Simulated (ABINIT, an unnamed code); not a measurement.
# ZnGa2S4 (P-42m): G0W0 on several meshes in ABINIT, part 2 of 2

Wanted: mesh dependence and cost of G0W0 for ZnGa2S4 (P-42m).

ABINIT 10.8.3; LDA and many-body steps on it, plane waves. Known limits of the many-body steps: not at the basis limit; no spin-orbit coupling; coarse k mesh.

So far. Step 4 (2×2×2): The gap on the mesh goes from 1.82 eV to 3.25 eV, a correction of +1.42 eV. Step 5 (Empty states on the mesh, 4×4×4 mesh, 193 bands): On this mesh the gap is 1.823 eV.

## Step 7: 4×4×4

This step: G0W0 on LDA, plane waves, norm-conserving pseudopotentials.

File run.abi:

```
acell 3*1.0 Angstrom
rprim 
  5.194523920000 0.000000000000 0.000000000000
  0.000000000000 5.194523920000 0.000000000000
  0.000000000000 0.000000000000 5.368694140000
ntypat 3
znucl 30 31 16
natom 7
typat 1 2 2 3 3 3 3
xred 
  0.000000000000 0.000000000000 0.000000000000
  0.000000000000 0.500000000000 0.500000000000
  0.500000000000 0.000000000000 0.500000000000
  0.737674620000 0.737674620000 0.244756070000
  0.262325380000 0.262325380000 0.244756070000
  0.262325380000 0.737674620000 0.755243930000
  0.737674620000 0.262325380000 0.755243930000
pp_dirpath "pseudos"
pseudos "Zn.upf, Ga.upf, S.upf"
ecut 45
ngkpt 4 4 4
nshiftk 1
shiftk 0 0 0
kptopt 1
chksymbreak 0
istwfk *1
occopt 1
irdwfk 1
optdriver 4
nband 177
gwcalctyp 0
ecutsigx 45
symsigma 1
nkptgw 1
kptgw 
  0.0000000000 0.0000000000 0.0000000000
bdgw 
  42 45
ecuteps 5.2
irdscr 1
ppmodel 1
indata_prefix "in"
outdata_prefix "out"
tmpdata_prefix "tmp"
```

Launch:

```sh
OMP_NUM_THREADS=1 mpirun -n 4 abinit run.abi > log
```

Numbers of over 12 decimals in the logs are rounded to 6 here.

Output:

```text
.Version 10.8.3 of ABINIT. v10.8.2 released Aug 2026.

 Symmetries : space group P-4 2 m (#111); Bravais tP (primitive tetrag.)
[... echo of the input left out ...]
== DATASET  1 ==================================================================
-   mpi_nproc: 4, omp_nthreads: 1 (-1 if OMP is not activated)

--- !DatasetInfo
iteration_state: {dtset: 1, }
dimensions: {natom: 7, nkpt: 18, mband: 177, nsppol: 1, nspinor: 1, nspden: 1, mpw: 14128, }
cutoff_energies: {ecut:  45.0, pawecutdg:  -1.0, }
electrons: {nelect:   8.60000000E+01, charge:   0.00000000E+00, occopt:   1.00000000E+00, tsmear:   1.00000000E-02, }

 SIGMA: Calculation of the GW corrections

 Based on a program developped by R.W. Godby, V. Olevano, G. Onida, and L. Reining.
 Incorporated in ABINIT by V. Olevano, G.-M. Rignanese, and M. Torrent.
.Using double precision arithmetic ; gwpc =  8

[... cell and pseudopotentials left out ...]
--------------------------------------------------------------------------------

 ==== K-mesh for the wavefunctions ====
 Number of points in the irreducible wedge :    18
[... list of points left out ...]
 Together with  8 symmetry operations and time-reversal symmetry
 yields    64 points in the full Brillouin Zone.

 ==== Q-mesh for screening function ====
 Number of points in the irreducible wedge :    18
[... list of points left out ...]
 Together with  8 symmetry operations and time-reversal symmetry
 yields    64 points in the full Brillouin Zone.

 vcoul_init : cutoff-mode = AUXILIARY_FUNCTION
 q-points for optical limit:   1
     1)      0.000010    0.000020    0.000030
 setmesh: FFT mesh size selected  =    60x   60x   64
          total number of points  =       230400

 Number of electrons calculated from density =   86.0000; Expected =   86.0000
[...]
number of k-points in IBZ                          18
 number of q-points in IBZ                          18
 number of symmetry operations                       8
 number of k-points in BZ                           64
 number of q-points in BZ                           64
 number of frequencies for dSigma/dE                 9
 frequency step for dSigma/dE [eV]                0.25
 number of omega for Sigma on real axis              0
 max omega for Sigma on real axis  [eV]           0.00
 zcut for avoiding poles [eV]                     0.10

 EPSILON^-1 parameters (SCR file):
 dimension of the eps^-1 matrix on file            539
 dimension of the eps^-1 matrix used               539
 number of plane-waves for wavefunctions         14063
 number of bands                                   177
 number of q-points in IBZ                          18
 number of frequencies                               2
 number of real frequencies                          1
 number of imag frequencies                          1

 matrix elements of self-energy operator (all in [eV])

 Perturbative Calculation

--- !SelfEnergy_ee
iteration_state: {dtset: 1, }
kpoint     : [   0.000,    0.000,    0.000, ]
spin       : 1
KS_gap     :    1.823
QP_gap     :    3.364
Delta_QP_KS:    1.541
data: !SigmaeeData |
     Band     E0 <VxcDFT>   SigX SigC(E0)      Z dSigC/dE  Sig(E)    E-E0       E
       42   3.400 -14.275 -17.292   2.180   0.781  -0.280 -14.930  -0.654   2.745
       43   3.400 -14.275 -17.292   2.180   0.781  -0.280 -14.930  -0.654   2.745
       44   5.223 -12.775  -8.477  -3.198   0.805  -0.242 -11.889   0.886   6.109
       45   6.071 -12.604  -8.194  -3.249   0.808  -0.237 -11.666   0.938   7.009

== END DATASET(S) ==============================================================
================================================================================

 -outvars: echo values of variables after computation  --------
           etotal      0.0000000000E+00
            nband         177
             nkpt          18
          spgroup         111
 [... the other variables as echoed above ...]

 Calculation completed.
```

This step gave:

* G0W0 gap on the points computed: 3.364 eV
* starting gap on the mesh: 1.823 eV
* k of the valence top: 0, 0, 0
* k of the conduction bottom: 0, 0, 0
* Z at the valence top: 0.781
* Z at the conduction bottom: 0.805
* least direct G0W0 gap on the computed points: 3.364 eV

Against G0W0 in ABINIT (2×2×2 mesh, 177 bands, screening to 141.5 eV, Godby-Needs plasmon pole), the gap moves by +0.119 eV.

## Step 8: Side by side

| run | mesh | bands | screening cutoff (eV) | DFT gap (eV) | gap on the mesh (eV) | direct (eV) | ε∞ used |
| --- | --- | --- | --- | --- | --- | --- | --- |
| 2×2×2 | 2×2×2 | 177 | 141.5 | 1.823 | 3.245 | 3.245 | 9.45 |
| 4×4×4 | 4×4×4 | 177 | 141.5 | 1.823 | 3.364 | 3.364 | 6.22 |

## Step 9: Results

```json
{"2×2×2": "3.245 eV", "4×4×4": "3.364 eV", "known limits": "not at the basis limit; no spin-orbit coupling; coarse k mesh"}
```

4×4×4: +0.119 eV against 2×2×2. Bands and cutoff are finite, so the gap is not at the basis limit. The miss can reach some tenths of an eV and take either sign; the mesh is an error of its own. In the G0W0 runs levels were corrected at 1 k point alone, so a gap called «on the mesh» is the least over those, and an edge elsewhere would be missed. The 2×2×2 mesh is coarse for this cell, which bears on the long-range parts of exchange and screening. The many-body steps are scalar-relativistic: spin-orbit coupling is not in them.

[Paths, hosts, dates, memory and timing lines, banners, echoed tables and standing remarks are left out of the program output.]

[Logs are printed without paths, hosts, clocks, repeated set-up lines and the standing remarks that a program may print on its own settings, such as how far it seeks lower states.]

[Runs of the session that timed out or met a known fault of the program may be left out.]

[Hosts, paths, dates, database ids (printed as entryN), source tags and the programs' standing remarks are cut or masked in the printed files.]

[G0W0 gaps are taken among the corrected bands and points alone; a level outside them can change the order at an edge.]

[Where the unnamed code stands beside ABINIT at settings called matched, ABINIT's density can come from a denser mesh and the files from another edition; pairs whose starting gaps differed by over 0.03 eV were left out, so agreement reads better than it is.]
